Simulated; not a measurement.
# ZnAu (Pm-3m): electron–phonon couplings under several functionals

Wanted: frequencies and mean-square deformation potentials of ZnAu (Pm-3m) by level of theory.

Main program and level: unnamed code; DFT PBE, scalar-relativistic, plane waves, PAW, in the first sound run; inputs show where later runs differ.

This is a report of a sequence of runs, with most program output left out.

## 1. Starting point

It takes space group Pm-3m (No. 221, cubic). Conventional cell: a = 3.147 Å, b = 3.147 Å, c = 3.147 Å, α = 90.00°, β = 90.00°, γ = 90.00°. Nearest to Zn lie 8 Au at 2.73 Å. Nearest to Au lie 8 Zn at 2.73 Å. Farther neighbours are not listed.

Structure file:

```cif
data_structure
_symmetry_space_group_name_H-M 'P 1'
_symmetry_Int_Tables_number 1
_cell_length_a 3.1470
_cell_length_b 3.1470
_cell_length_c 3.1470
_cell_angle_alpha 90.000
_cell_angle_beta 90.000
_cell_angle_gamma 90.000
_cell_volume 31.17
loop_
_atom_site_label
_atom_site_type_symbol
_atom_site_fract_x
_atom_site_fract_y
_atom_site_fract_z
_atom_site_occupancy
Zn1 Zn 0.50000 0.50000 0.50000 1
Au2 Au 0.00000 0.00000 0.00000 1
```

## 2. Relaxing cell and atoms

Lattice constant and positions set the bands and the force constants, so the cell is relaxed first.

input.yaml reads:

```yaml
crystal:
  lattice:
    - [3.147, 0.0, 0.0]
    - [0.0, 3.147, 0.0]
    - [0.0, 0.0, 3.147]
  atoms:
    - { symbol: Zn, position: [0.5, 0.5, 0.5] }
    - { symbol: Au, position: [0.0, 0.0, 0.0] }
kpoints:
  mp_grid: { grid: [10, 10, 10] }
hamiltonian:
  xc: pbe
scf:
  occupations: { method: gaussian, width: 0.1 }
output:
  forces: true
  stress: true
  eigenvalues: true
relax:
  adjacent_minimum: "off"
  f_tol: 0.005
  max_steps: 80
  cell: { stress_tol: 0.05 }
```

On the command line:

```bash
> dft run input.yaml --threads 8 --pin off --max-ram 20480MiB --backend cpu --events-out ev --progress --plain --runs-dir out
```

It took 2.1 s on 8 threads of Arm Neoverse V2, shared host; peak memory 0.36 GiB.

Relaxation path:

| step | energy less that of the first step (eV) | largest force component (eV/Å) | pressure (GPa) | volume (Å³) |
| --- | --- | --- | --- | --- |
| 1 | 0.0000 | 0.0000 | 4.71 | 31.17 |
| 2 | -0.0115 | 0.0000 | -1.99 | 32.89 |
| 3 | -0.0155 | 0.0000 | -0.17 | 32.36 |
| 4 | -0.0155 | 0.0000 | 0.01 | 32.31 |
| 5 | -0.0162 | 0.0000 | 0.00 | 32.31 |

The log counts 1 steps on a newly chosen plane-wave basis, not all of them marked here; energy and pressure can jump at such steps.

```csv
"conventional cell, symmetrised",before,after,change
a (Å),3.147,3.185,+1.2 %
b (Å),3.147,3.185,+1.2 %
c (Å),3.147,3.185,+1.2 %
volume (Å³/atom),15.58,16.16,+3.7 %
```

Final coordinates:

```xyz
2
Lattice="3.1851 0.0000 0.0000 0.0000 3.1851 0.0000 0.0000 0.0000 3.1851" Properties=species:S:1:pos:R:3 pbc="T T T"
Zn    1.5925    1.5925    1.5925
Au    0.0000    0.0000    0.0000
```

Numbers from this step:

```
pressure          : 3.20e-4 GPa
volume per atom   : 16.16 Å³/atom
metallic on mesh  : yes
gap on the k-mesh : 0 eV
```

The largest force is now zero by symmetry and the largest stress component 3.2e-4 GPa, small enough for phonons.

## 3. Couplings from displaced supercells: Gaussian smearing of 0.3 eV

Displaced supercells give the couplings at their own wavevectors under any functional, without linear response.

input.yaml reads:

```yaml
crystal:
  lattice:
    - [3.1850844882, 0.0, 0.0]
    - [0.0, 3.1850844882, 0.0]
    - [0.0, 0.0, 3.1850844882]
  atoms:
    - { symbol: Zn, position: [0.5, 0.5, 0.5] }
    - { symbol: Au, position: [0.0, 0.0, 0.0] }
kpoints:
  mp_grid: { grid: [8, 8, 8] }
hamiltonian:
  xc: pbe
scf:
  occupations: { method: gaussian, width: 0.3 }
output:
  eigenvalues: true
phonons:
  method: fd
  supercell: [2, 2, 2]
  temperatures: { t_max: 1000, t_step: 50 }
  qpath:
    path:
      - [[0.0, 0.0, 0.0], [0.0, 0.5, 0.0], [0.5, 0.5, 0.0], [0.0, 0.0, 0.0], [0.5, 0.5, 0.5], [0.0, 0.5, 0.0]]
      - [[0.5, 0.5, 0.5], [0.5, 0.5, 0.0]]
    npoints: 10
  commensurate_couplings: { mesh: [16, 16, 16] }
```

Run time: 22 s. Hardware: 8 threads; peak memory 2.1 GiB; 2.7 min of CPU time.

Numbers from this step:

- zero point energy: 0.03437 eV/cell
- share of imaginary modes in the plain interpolation between solved wavevectors: 0
- highest frequency, solved or plainly interpolated: 161.7 cm⁻¹
- Debye temperature (second moment): 193 K

At the supercell's wavevectors; few wavevectors, no converged lambda. Couplings at the supercell's wavevectors:

```csv
channel,q1,q2,q3,star,mode,omega (meV),"lambda, width 0.196 eV","lambda, width 0.393 eV","<D²> (eV/Å)², width 0.196 eV","<D²> (eV/Å)², width 0.393 eV"
1,0,0,0,1,4,16.12,2.12e-9,0.001089,9.61e-9,0.005845
1,0,0,0,1,5,16.12,2.12e-9,0.001089,9.61e-9,0.005845
1,0,0,0,1,6,16.12,2.12e-9,0.001089,9.61e-9,0.005845
1,0,0,0.5,3,1,5.955,0.00141,0.06049,0.03393,0.4843
1,0,0,0.5,3,2,5.955,0.00141,0.06049,0.03393,0.4843
1,0,0,0.5,3,3,11.48,0.01222,0.03493,1.093,1.039
1,0,0,0.5,3,4,14.22,1.53e-6,0.003306,7.00e-5,0.05012
1,0,0,0.5,3,5,14.22,1.53e-6,0.003306,7.00e-5,0.05012
1,0,0,0.5,3,6,19.14,0.07794,0.193,6.435,5.299
1,0,0.5,0.5,3,1,1.58,0.02443,0.0835,0.00303,0.01907
1,0,0.5,0.5,3,2,1.58,0.02443,0.0835,0.00303,0.01907
1,0,0.5,0.5,3,3,6.975,1.48e-13,1.07e-4,5.59e-13,7.44e-4
1,0,0.5,0.5,3,4,14.38,6.20e-8,1.22e-4,3.29e-7,0.001195
1,0,0.5,0.5,3,5,20.04,0.005584,0.0178,0.07072,0.4152
1,0,0.5,0.5,3,6,20.04,0.005584,0.0178,0.07072,0.4152
1,0.5,0.5,0.5,1,1,9.266,0.05249,0.1627,2.087,2.049
1,0.5,0.5,0.5,1,2,9.266,0.05249,0.1627,2.087,2.049
1,0.5,0.5,0.5,1,3,9.266,0.05249,0.1627,2.087,2.049
1,0.5,0.5,0.5,1,4,16.62,0.02922,0.09358,1.242,1.259
1,0.5,0.5,0.5,1,5,16.62,0.02922,0.09358,1.242,1.259
1,0.5,0.5,0.5,1,6,16.62,0.02922,0.09358,1.242,1.259
```

At the supercell's wavevectors; few wavevectors, no converged lambda. The same on a denser k mesh:

```
channel   q1   q2   q3  star  mode  omega (meV)  lambda, width 0.196 eV  lambda, width 0.393 eV  <D²> (eV/Å)², width 0.196 eV  <D²> (eV/Å)², width 0.393 eV
      1    0    0    0     1     4        16.12                 0.00533                 0.01193                       0.01223                       0.05396
      1    0    0    0     1     5        16.12                 0.00533                 0.01193                       0.01223                       0.05396
      1    0    0    0     1     6        16.12                 0.00533                 0.01193                       0.01223                       0.05396
      1    0    0  0.5     3     1        5.955                  0.2556                  0.1721                        0.8323                         0.945
      1    0    0  0.5     3     2        5.955                  0.2556                  0.1721                        0.8323                         0.945
      1    0    0  0.5     3     3        11.48                  0.1134                 0.06522                         1.373                         1.331
      1    0    0  0.5     3     4        14.22                 0.03881                 0.02972                        0.2393                        0.3092
      1    0    0  0.5     3     5        14.22                 0.03881                 0.02972                        0.2393                        0.3092
      1    0    0  0.5     3     6        19.14                  0.2867                  0.1435                         3.201                         2.703
      1    0  0.5  0.5     3     1         1.58                  0.1363                  0.1864                       0.03082                       0.05868
      1    0  0.5  0.5     3     2         1.58                  0.1363                  0.1864                       0.03082                       0.05868
      1    0  0.5  0.5     3     3        6.975                 0.01486                 0.04807                         0.102                        0.4594
      1    0  0.5  0.5     3     4        14.38                 1.09e-4                 2.24e-4                      0.001059                      0.003022
      1    0  0.5  0.5     3     5        20.04                 0.04281                 0.02443                        0.9888                        0.7853
      1    0  0.5  0.5     3     6        20.04                 0.04281                 0.02443                        0.9888                        0.7853
      1  0.5  0.5  0.5     1     1        9.266                 0.05305                 0.09155                         1.446                         1.522
      1  0.5  0.5  0.5     1     2        9.266                 0.05305                 0.09155                         1.446                         1.522
      1  0.5  0.5  0.5     1     3        9.266                 0.05305                 0.09155                         1.446                         1.522
      1  0.5  0.5  0.5     1     4        16.62                 0.05002                 0.08098                         1.457                         1.438
      1  0.5  0.5  0.5     1     5        16.62                 0.05002                 0.08098                         1.457                         1.438
      1  0.5  0.5  0.5     1     6        16.62                 0.05002                 0.08098                         1.457                         1.438
```

Among the solved wavevectors the lowest mode, translations apart, is 12.7 cm⁻¹, so these are real on this k mesh.

## 4. Couplings at the supercell's wavevectors: r2SCAN at the same cell, Gaussian smearing of 0.3 eV

This step: DFT r2SCAN, scalar-relativistic, plane waves, PAW.

input.yaml: that of step 3 with these lines changed.

```diff
@@ -11,3 +11,3 @@
 hamiltonian:
-  xc: pbe
+  xc: r2scan
 scf:
@@ -25,2 +25,2 @@
     npoints: 10
-  commensurate_couplings: { mesh: [16, 16, 16] }
+  commensurate_couplings: {}
```

Elapsed: 32 s, on 8 threads; peak memory 3.1 GiB; 3.9 min of CPU time.

This step gave:

| Item | Value |
| --- | --- |
| zero point energy | 0.03207 eV/cell |
| highest frequency, solved or plainly interpolated | 153.3 cm⁻¹ |
| Debye temperature (second moment) | 182 K |

At the supercell's wavevectors; few wavevectors, no converged lambda. Couplings at the supercell's wavevectors:

```
channel   q1   q2   q3  star  mode  omega (meV)  lambda, width 0.196 eV  lambda, width 0.393 eV  <D²> (eV/Å)², width 0.196 eV  <D²> (eV/Å)², width 0.393 eV
      1    0    0    0     1     4        15.04                1.11e-10                 6.52e-4                      4.46e-10                      0.003011
      1    0    0    0     1     5        15.04                1.11e-10                 6.52e-4                      4.46e-10                      0.003011
      1    0    0    0     1     6        15.04                1.11e-10                 6.52e-4                      4.46e-10                      0.003011
      1    0    0  0.5     3     1        4.963                0.002071                 0.09975                       0.03268                        0.5619
      1    0    0  0.5     3     2        4.963                0.002071                 0.09975                       0.03268                        0.5619
      1    0    0  0.5     3     3        11.04                 0.01625                 0.04086                         1.269                         1.139
      1    0    0  0.5     3     4        13.39                 9.89e-7                0.003579                       3.77e-5                       0.04871
      1    0    0  0.5     3     5        13.39                 9.89e-7                0.003579                       3.77e-5                       0.04871
      1    0    0  0.5     3     6        18.33                  0.1038                  0.2426                         7.412                         6.184
      1    0  0.5  0.5     3     1        1.119                  0.0446                  0.1637                      0.002929                       0.01896
      1    0  0.5  0.5     3     2        1.119                  0.0446                  0.1637                      0.002929                       0.01896
      1    0  0.5  0.5     3     3        6.045                4.12e-15                 6.66e-5                      1.23e-14                       3.51e-4
      1    0  0.5  0.5     3     4        13.56                 4.40e-8                 1.53e-4                       2.20e-7                      0.001347
      1    0  0.5  0.5     3     5           19                0.005913                 0.02176                       0.07115                        0.4616
      1    0  0.5  0.5     3     6           19                0.005913                 0.02176                       0.07115                        0.4616
      1  0.5  0.5  0.5     1     1        8.538                 0.05935                  0.2147                           2.4                          2.38
      1  0.5  0.5  0.5     1     2        8.538                 0.05935                  0.2147                           2.4                          2.38
      1  0.5  0.5  0.5     1     3        8.538                 0.05935                  0.2147                           2.4                          2.38
      1  0.5  0.5  0.5     1     4        15.62                 0.03218                  0.1181                         1.445                         1.454
      1  0.5  0.5  0.5     1     5        15.62                 0.03218                  0.1181                         1.445                         1.454
      1  0.5  0.5  0.5     1     6        15.62                 0.03218                  0.1181                         1.445                         1.454
```

Among the solved wavevectors the lowest mode, translations apart, is 9 cm⁻¹, so these are real on this k mesh.

Between step 3 and this run (r2SCAN and cutoff 500 eV) the value for the highest frequency, solved or plainly interpolated moves from 162 cm⁻¹ to 153 cm⁻¹ (-5 %).

## 5. Couplings at the supercell's wavevectors: HSE06 at the same cell, Gaussian smearing of 0.4 eV

This step: DFT HSE06, scalar-relativistic, plane waves, PAW.

input.yaml: that of step 4 with these lines changed.

```diff
@@ -9,7 +9,7 @@
 kpoints:
-  mp_grid: { grid: [8, 8, 8] }
+  mp_grid: { grid: [6, 6, 6] }
 hamiltonian:
-  xc: r2scan
+  xc: hse06
 scf:
-  occupations: { method: gaussian, width: 0.3 }
+  occupations: { method: gaussian, width: 0.4 }
 output:
```

Wall time 3.5 min (8 threads); peak memory 3.7 GiB; 26 min of CPU time.

This step gave:

```
zero point energy                                 : 0.03514 eV/cell
highest frequency, solved or plainly interpolated : 159.3 cm⁻¹
Debye temperature (second moment)                 : 194 K
```

At the supercell's wavevectors; few wavevectors, no converged lambda. Couplings at the supercell's wavevectors:

```
channel   q1   q2   q3  star  mode  omega (meV)  lambda, width 0.262 eV  lambda, width 0.524 eV  <D²> (eV/Å)², width 0.262 eV  <D²> (eV/Å)², width 0.524 eV  hybrid_lambda_w1  parent_lambda_w1  hybrid_lambda_w2  parent_lambda_w2
      1    0    0    0     1     4        15.78                 3.13e-4                 0.02106                       9.73e-4                        0.1079          0.001654          0.001039           0.03248           0.02062
      1    0    0    0     1     5        15.78                 3.13e-4                 0.02106                       9.73e-4                        0.1079          0.001654          0.001039           0.03248           0.02062
      1    0    0    0     1     6        15.78                 3.13e-4                 0.02106                       9.73e-4                        0.1079          0.001654          0.001039           0.03248           0.02062
      1    0    0  0.5     3     1        6.593                  0.0126                   0.137                       0.08978                         1.059           0.01832           0.01501            0.1567            0.1282
      1    0    0  0.5     3     2        6.593                  0.0126                   0.137                       0.08978                         1.059           0.01832           0.01501            0.1567            0.1282
      1    0    0  0.5     3     3        10.97                 0.01138                 0.06917                        0.2245                          1.48             0.014           0.01028           0.06796           0.04996
      1    0    0  0.5     3     4        14.27                  0.1851                 0.09923                          2.05                         1.191            0.1377            0.1036           0.08649           0.06636
      1    0    0  0.5     3     5        14.27                  0.1851                 0.09923                          2.05                         1.191            0.1377            0.1036           0.08649           0.06636
      1    0    0  0.5     3     6        18.15                 0.02198                  0.1343                        0.3939                         2.609           0.02705           0.02008            0.1322           0.09821
      1    0  0.5  0.5     3     1         3.41                 0.05063                 0.04584                       0.03765                       0.04114           0.06942           0.04667           0.04801           0.03585
      1    0  0.5  0.5     3     2         3.41                 0.05063                 0.04584                       0.03765                       0.04114           0.06942           0.04667           0.04801           0.03585
      1    0  0.5  0.5     3     3        8.235                 1.54e-5                  0.0128                       1.02e-4                        0.1025           1.35e-4           1.30e-4           0.02032           0.01959
      1    0  0.5  0.5     3     4        14.78                 3.92e-5                 2.28e-4                       2.78e-4                      0.001955           6.15e-5           3.78e-6           2.39e-4           1.76e-5
      1    0  0.5  0.5     3     5        19.75                   0.163                  0.1034                         2.504                         1.918            0.2222            0.1395            0.1059           0.06621
      1    0  0.5  0.5     3     6        19.75                   0.163                  0.1034                         2.504                         1.918            0.2222            0.1395            0.1059           0.06621
      1  0.5  0.5  0.5     1     1        9.758                 6.94e-9                0.004848                         2.919                         2.825           3.73e-8           2.77e-8          0.007875          0.005845
      1  0.5  0.5  0.5     1     2        9.758                 6.94e-9                0.004848                         2.919                         2.825           3.73e-8           2.77e-8          0.007875          0.005845
      1  0.5  0.5  0.5     1     3        9.758                 6.94e-9                0.004848                         2.919                         2.825           3.73e-8           2.77e-8          0.007875          0.005845
      1  0.5  0.5  0.5     1     4        17.44                 5.40e-9                0.003845                         2.408                         2.376           2.97e-8           2.30e-8          0.006363          0.004906
      1  0.5  0.5  0.5     1     5        17.44                 5.40e-9                0.003845                         2.408                         2.376           2.97e-8           2.30e-8          0.006363          0.004906
      1  0.5  0.5  0.5     1     6        17.44                 5.40e-9                0.003845                         2.408                         2.376           2.97e-8           2.30e-8          0.006363          0.004906
```

Among the solved wavevectors the lowest mode, translations apart, is 27.5 cm⁻¹, so these are real on this k mesh.

## 6. Outcome

```yaml
phonon_run_of_the_rows_without_a_label_of_their_own: PBE, supercell 2×2×2, k 8×8×8, scattering 16×16×16
softest_mode_on_the_q_mesh: 12.7 cm⁻¹ at q = (0, 0.5, 0.5)
highest_frequency_solved_or_plainly_interpolated: 162 cm⁻¹
mean_coupling_lambda_at_the_supercell_s_wavevectors_pbe_k_8x8x8_width_0p393_ev: 0.349; 0.538 on the denser mesh 16×16×16
mean_coupling_lambda_at_the_supercell_s_wavevectors_r2scan_k_8x8x8_width_0p393_ev: 0.512
mean_coupling_lambda_at_the_supercell_s_wavevectors_hse06_k_6x6x6_width_0p524_ev: 0.427
```

In words: Couplings at a small supercell's wavevectors rest on few pairs of levels; they show trends and are no converged coupling constant. These means stand on unlike meshes and widths, so they do not show the effect of the functional; a hybrid run's own comparison with its semilocal parent, in its log and table, does. Spin–orbit coupling, left out here, matters for Au.

[Logs are printed without paths, hosts, clocks, repeated set-up lines and the standing remarks that a program may print on its own settings, such as how far it seeks lower states.]

[Hosts, paths, dates, database ids (printed as entryN), source tags and the programs' standing remarks are cut or masked in the printed files.]
